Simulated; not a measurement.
# TiSe2 (model structure): what the settings do to the optical spectrum, part 2 of 2

Aim: to see which settings the spectrum of TiSe2 (model structure) depends on, and what each costs. The structure is a model built here, which may or may not match a known phase.

DFT, PBE, plane-wave PAW, default files, scalar-relativistic, independent-particle optical response without local fields.

So far. Step 4 (Settings drawn wide): The strongest peak goes from 1.18 to 1.15 eV, at about the same cost. Step 5 (Functional PBEsol): The strongest peak goes from 1.18 to 1.15 eV, at about the same cost.

## (6) Another setting tried

In this try the input is made faulty on purpose, to show what that does.

This step: DFT, PBE, plane-wave PAW, default files, scalar-relativistic, independent-particle optical response without local fields.

input.yaml

```yaml
crystal:
  lattice:
    - [3.540217063, -2.9e-09, 0.0]
    - [1.770108534, 3.06591791, 0.0]
    - [0.0, 0.0, 18.1]
  atoms:
    - { symbol: Se, position: [0.0, 0.0, 0.5854994763] }
    - { symbol: Se, position: [0.6666666667, 0.6666666667, 0.4145005237] }
    - { symbol: Ti, position: [0.3333333333, 0.3333333333, 0.5] }
kpoints:
  mp_grid: { grid: [11, 11, 1] }
scf:
  occupations: { method: fermi_dirac, width: 0.1 }
  n_extra_bands: 2
  max_iter: 60
hamiltonian:
  xc: pbe
  pseudopotentials: { kind: paw }
output:
  optics:
    e_range: [0, 12]
    de: 0.05
    sigma: 0.1
    drude_damping: 0.03
    nscf_kmesh: { grid: [21, 21, 1] }
    bands: scf
```

Command:

```sh
> dft run input.yaml --threads 4 --pin off --max-ram 8192MiB --backend cpu --events-out ev --progress --plain --runs-dir out
```

Numbers of over 12 decimals in the logs are rounded to 6 here.

The log of the run:

```text
[...]
Crystal: 3 atoms, lattice volume = 196.458 Å³
Basis set: ecut = 420 eV, 3775 PW (Γ)
Bands: 24, of which v1, the nominal top of the filled ones, is band 22 counted from 1 (21 counted from 0)
Symmetry: 12 space group operations
[...]
k-points: 16 of 121
[...]
SCF iter   1: F=—  HF=-13441.201990 eV  |F-HF|=—  |Δ(HF+E_count)|=         —  Δρ=1.16e-3  dr2=3.64e-3  ethr=1.77e-3  ⟨swp⟩=5.9  Hψ=1575  notcnv=0
[...]
SCF iter   9: F=-13441.202684 eV  HF=-13441.202684 eV  |F-HF|=0.00e0  |Δ(HF+E_count)|=  3.27e-10  Δρ=6.52e-8  dr2=5.75e-12  ethr=1.00e-12  ⟨swp⟩=2.9  Hψ=1302  notcnv=0
SCF 1 converged in 9 iterations: F = -13441.202684 eV  dr2 = 5.75e-12
[...]
NSCF: frozen V_eff on 48 k-points
SCF converged after 9 iterations
Free energy (F): -13441.202684 eV
[...]
Internal energy: -13441.176864 eV  (E = F + TS)
E sigma→0 (E₀):  -13441.189774 eV
Entropy (-TS):   -0.025820 eV (-8.607 meV/atom)
Fermi energy:    -0.443625 eV
[...]
--- Band table (eV; the first three rows and the last of 16) ---
  k-point 0: bands = [... 18 lower, -2.5682, -1.7854, 0.0715, 0.0715, 0.0767, 0.0767]
  k-point 1: bands = [... 18 lower, -2.5451, -1.5131, -0.8815, -0.5000, 0.1995, 0.6010]
  k-point 2: bands = [... 18 lower, -2.5019, -2.1780, -1.3010, -0.9987, 0.0653, 0.9462]
  k-point 15: bands = [... 18 lower, -3.8981, -3.0314, -2.6554, -2.5788, 0.6689, 1.0534]
```

Wall time 30 s (4 threads of AMD EPYC 7R13 (Zen 3), shared host); peak memory 1.1 GiB; 1.9 min of CPU time.

The run finished. A setting was moved off its sound value on purpose, so it serves as a test and not as the result.

The fault put into the input: too few empty bands for the window (output.optics.bands = "scf" and scf.n_extra_bands = 2).

The cure is to go back to the base run's input.

The strongest peak goes from 1.18 to 1.17 eV, in 68 % of the base run's time.

The absorbance of the free sheet has structure finer than the step of the table below, so its rows give means over 0.25 eV, whole bins alone (the curve runs from 0.3 to 12 eV). Peaks (eV: height): sound run 1.200: 18.2, 3.600: 17.6, 4.700: 13.2, 5.300: 10.1, 7.450: 8.48, 9.500: 15.8, 11.850: 10.8; this run 1.150: 18.2, 2.500: 6.09.

The runs together. Absorbance of the free sheet against photon energy; means over each step:

```
photon energy (eV)  sound run (%)  this run (%)
              0.50           1.75          1.75
              0.75           3.70          3.74
              1.00           9.57          9.63
              1.25           14.8          14.6
              1.50           6.37          5.99
              1.75           3.77          3.21
              2.00           2.99          2.35
              2.25           3.49          2.80
              2.50           6.11          5.57
              2.75           5.68          5.17
              3.00           5.53          4.63
              3.25           8.87          5.32
              3.50           15.3          3.32
              3.75           14.7          1.28
              4.00           11.4          1.21
              4.25           11.7          1.12
              4.50           12.0         0.655
              4.75           12.1         0.576
              5.00           8.68         0.668
              5.25           9.12          1.39
              5.50           6.61         0.526
              5.75           4.73        0.0453
              6.00           3.88        0.0285
              6.25           4.28       0.00963
              6.50           2.42       0.00200
              6.75           2.90       0.00165
              7.00           4.13       0.00154
              7.25           6.64       0.00143
              7.50           8.04       0.00134
              7.75           6.43       0.00125
              8.00           8.96       0.00118
              8.25           9.56       0.00111
              8.50           9.53       0.00104
              8.75           11.1        9.8e-4
              9.00           12.3        9.3e-4
              9.25           12.4        8.8e-4
              9.50           15.2        8.3e-4
              9.75           13.4        7.9e-4
             10.00           12.7        7.5e-4
             10.25           13.0        7.2e-4
             10.50           10.7        6.8e-4
             10.75           9.84        6.5e-4
             11.00           9.84        6.4e-4
             11.25           9.50        6.5e-4
             11.50           8.02        7.0e-4
             11.75           9.40        7.4e-4
```

## (7) Uniaxial strain, x -4.0 %

Deforming the cell changes overlaps and with them gaps and oscillator strengths.

input.yaml

```yaml
crystal:
  lattice:
    - [3.3986083805, -2.9e-09, 0.0]
    - [1.6993041927, 3.06591791, 0.0]
    - [0.0, 0.0, 18.1]
  atoms:
    - { symbol: Se, position: [0.0, 0.0, 0.5854994763] }
    - { symbol: Se, position: [0.6666666667, 0.6666666667, 0.4145005237] }
    - { symbol: Ti, position: [0.3333333333, 0.3333333333, 0.5] }
kpoints:
  mp_grid: { grid: [12, 12, 1] }
scf:
  occupations: { method: fermi_dirac, width: 0.1 }
hamiltonian:
  xc: pbe
  pseudopotentials: { kind: paw }
output:
  optics:
    e_range: [0, 12]
    de: 0.05
    sigma: 0.1
    drude_damping: 0.03
    nscf_kmesh: { grid: [22, 22, 1] }
    bands: { spectra_wanted_up_to: 12 }
```

The log of the run:

```text
[...]
Crystal: 3 atoms, lattice volume = 188.599 Å³
Basis set: ecut = 420 eV, 3671 PW (Γ)
Bands: 27, of which v1, the nominal top of the filled ones, is band 22 counted from 1 (21 counted from 0)
[...]
k-points: 43 of 144
[...]
SCF 1 converged in 9 iterations: F = -13441.155665 eV  dr2 = 3.18e-12
[...]
SCF converged after 9 iterations
Free energy (F): -13441.155665 eV
[...]
Fermi energy:    -0.181323 eV
[...]
(head of the table of spectra)
# intraband_term = drude
# n_periodic_directions = 2
[...]
# eps1_interband_at_0_completed(xx yy zz) = 24.205901 19.646484 3.880220
# k_sum = mesh_cells
# eps2_relative_error = 0.0028
# drude_weight_relative_error = 0.0092
# eps1_interband_at_0_relative_error = 0.0152
# f_sum_interband_n_eff(xx yy zz) = 18.608147 18.682249 19.219536
# f_sum_interband_n_eff_momentum_only(xx yy zz) = 16.440626 16.527739 17.045125
# fermi_ev = -0.162920
# fermi_mp_grid = 22 22 1
# fermi_mp_shift = 0 0 0
# occupation_method = fermi_dirac
# smearing_width_ev = 1e-1
# drude_damping_ev = 3e-2
[...]
# drude_plasma_energy_ev(xx yy zz) = 2.020591 1.822884 0.000000
# f_sum_intraband_n_eff(xx yy zz) = 0.558448 0.454510 0.000000
# f_sum_n_eff(xx yy zz) = 19.166595 19.136759 19.219536 of n_electrons = 44.000000
```

Wall time 88 s (4 threads); peak memory 2.7 GiB; 5.5 min of CPU time.

Numbers from this step:

* strongest absorbance peak: 3.845 eV
* peak absorbance: 18.47 %
* spectra valid up to: 18.64 eV
* program's estimate of the k-sum error in Im epsilon: 0.28 %
* electrons in the f-sum: 19.17

The atoms keep their fractional positions in the strained cell; they aren't relaxed.

The strongest peak, at 1.18 eV before, now lies at 3.84 eV, at 2.0 times the base run's time.

## (8) Biaxial strain, x -4.0 %, y -4.0 %

How does the response follow a deformation of the cell?

input.yaml, the sections that differ from step 7:

```yaml
crystal:
  lattice:
    - [3.3986083805, -2.8e-09, 0.0]
    - [1.6993041927, 2.9432811936, 0.0]
    - [0.0, 0.0, 18.1]
  atoms:
    - { symbol: Se, position: [0.0, 0.0, 0.5854994763] }
    - { symbol: Se, position: [0.6666666667, 0.6666666667, 0.4145005237] }
    - { symbol: Ti, position: [0.3333333333, 0.3333333333, 0.5] }
output:
  optics:
    e_range: [0, 12]
    de: 0.05
    sigma: 0.1
    drude_damping: 0.03
    nscf_kmesh: { grid: [21, 21, 1] }
    bands: { spectra_wanted_up_to: 12 }
# kpoints, scf, hamiltonian: as in step 7
```

The log of the run:

```text
[...]
Crystal: 3 atoms, lattice volume = 181.055 Å³
Basis set: ecut = 420 eV, 3541 PW (Γ)
Bands: 27, of which v1, the nominal top of the filled ones, is band 22 counted from 1 (21 counted from 0)
[...]
k-points: 19 of 144
[...]
SCF 1 converged in 9 iterations: F = -13441.074677 eV  dr2 = 2.73e-12
[...]
SCF converged after 9 iterations
Free energy (F): -13441.074677 eV
[...]
Fermi energy:    0.078399 eV
[...]
(head of the table of spectra)
# intraband_term = drude
# n_periodic_directions = 2
[...]
# eps1_interband_at_0_completed(xx yy zz) = 19.553660 19.553660 3.930379
# k_sum = mesh_cells
# eps2_relative_error = 0.0095
# drude_weight_relative_error = 0.0056
# eps1_interband_at_0_relative_error = 0.0063
# f_sum_interband_n_eff(xx yy zz) = 18.555989 18.555989 19.239771
# f_sum_interband_n_eff_momentum_only(xx yy zz) = 16.379033 16.379033 17.040309
# fermi_ev = 0.095468
# fermi_mp_grid = 21 21 1
# fermi_mp_shift = 0 0 0
# occupation_method = fermi_dirac
# smearing_width_ev = 1e-1
# drude_damping_ev = 3e-2
[...]
# drude_plasma_energy_ev(xx yy zz) = 2.147640 2.147640 0.000000
# f_sum_intraband_n_eff(xx yy zz) = 0.605647 0.605647 0.000000
# f_sum_n_eff(xx yy zz) = 19.161636 19.161636 19.239771 of n_electrons = 44.000000
```

The job ended after 48 s (4 threads; peak memory 1.5 GiB).

This step gave:

```
strongest absorbance peak                           : 4.011 eV
peak absorbance                                     : 19.10 %
bands summed                                        : 59
spectra valid up to                                 : 18.86 eV
program's estimate of the k-sum error in Im epsilon : 0.95 %
electrons in the f-sum                              : 19.16
```

The atoms keep their fractional positions in the strained cell; they aren't relaxed.

The absorbance of the free sheet has structure finer than the step of the table below, so its rows give means over 0.25 eV, whole bins alone (the curve runs from 0.3 to 12 eV). Peaks (eV: height): base run 1.200: 18.2, 3.600: 17.6, 4.700: 13.2, 5.300: 10.1, 7.450: 8.48, 9.500: 15.8, 11.850: 10.8; biaxial strain, x -4.0 %, y -4.0 % 1.050: 17.3, 2.700: 7.87, 4.000: 19.1, 5.050: 15.2, 8.200: 13.3, 9.950: 15.9.

The runs together. Absorbance of the free sheet against photon energy; means over each step:

```
photon energy (eV)  base run (%)  biaxial strain, x -4.0 %, y -4.0 % (%)
              0.50          1.75                                    2.23
              0.75          3.70                                    5.41
              1.00          9.57                                    15.0
              1.25          14.8                                    9.25
              1.50          6.37                                    4.83
              1.75          3.77                                    3.58
              2.00          2.99                                    2.91
              2.25          3.49                                    2.84
              2.50          6.11                                    4.90
              2.75          5.68                                    7.27
              3.00          5.53                                    5.74
              3.25          8.87                                    5.83
              3.50          15.3                                    7.44
              3.75          14.7                                    10.9
              4.00          11.4                                    17.8
              4.25          11.7                                    13.3
              4.50          12.0                                    10.6
              4.75          12.1                                    12.0
              5.00          8.68                                    14.3
              5.25          9.12                                    12.3
              5.50          6.61                                    8.60
              5.75          4.73                                    9.02
              6.00          3.88                                    7.05
              6.25          4.28                                    4.02
              6.50          2.42                                    4.75
              6.75          2.90                                    4.65
              7.00          4.13                                    4.94
              7.25          6.64                                    3.96
              7.50          8.04                                    4.05
              7.75          6.43                                    6.08
              8.00          8.96                                    8.57
              8.25          9.56                                    12.6
              8.50          9.53                                    10.2
              8.75          11.1                                    10.1
              9.00          12.3                                    11.8
              9.25          12.4                                    13.1
              9.50          15.2                                    13.2
              9.75          13.4                                    15.0
             10.00          12.7                                    15.6
             10.25          13.0                                    14.0
             10.50          10.7                                    13.4
             10.75          9.84                                    11.8
             11.00          9.84                                    9.71
             11.25          9.50                                    9.43
             11.50          8.02                                    10.5
             11.75          9.40                                    8.53
```

The strongest peak, at 1.18 eV before, now lies at 4.01 eV (another peak of like height takes the lead), at about the same cost.

## (9) The ladder

Missteps, static runs and runs along another axis are left out of this table.

Times are for 4 threads of AMD EPYC 7R13 (Zen 3), shared host. The series side by side:

```
no.                                 run  strongest absorbance peak (eV)  time  memory (GiB)
  1                            spectrum                           1.175  44 s           1.6
  2                 settings drawn wide                           1.152  47 s           1.6
  3                   functional PBEsol                           1.152  44 s           1.6
  4           uniaxial strain, x -4.0 %                           3.845  88 s           2.7
  5  biaxial strain, x -4.0 %, y -4.0 %                           4.011  48 s           1.5
```

## (10) Outcome

| Quantity | Value |
| --- | --- |
| strongest absorbance peak | 1.18 eV |
| peak absorbance | 18.4 % |

In words: In the base run the highest peak of the absorbance, the carriers’ rise at the lowest energies apart, is 18.4 % of normally incident light, at 1.18 eV (E ∥ x, up to 12 eV). The carriers' damping of 0.03 eV is typed, not computed; it shapes the response at the lowest energies. The run has no spin polarisation; magnetic order or correlation, untested here, could change the spectrum. In the base run the cell is 18.1 Å high, and the in-plane polarisability is (ε − 1) times that height over 4π; a run in another cell uses its own height. The Fermi-Dirac width of 0.1 eV acts as an electron temperature of 1200 K in the carriers' term.

[Logs are printed without paths, hosts, clocks, repeated set-up lines and the standing remarks that a program may print on its own settings, such as how far it seeks lower states.]

[Hosts, paths, dates, database ids (printed as entryN), source tags and the programs' standing remarks are cut or masked in the printed files.]
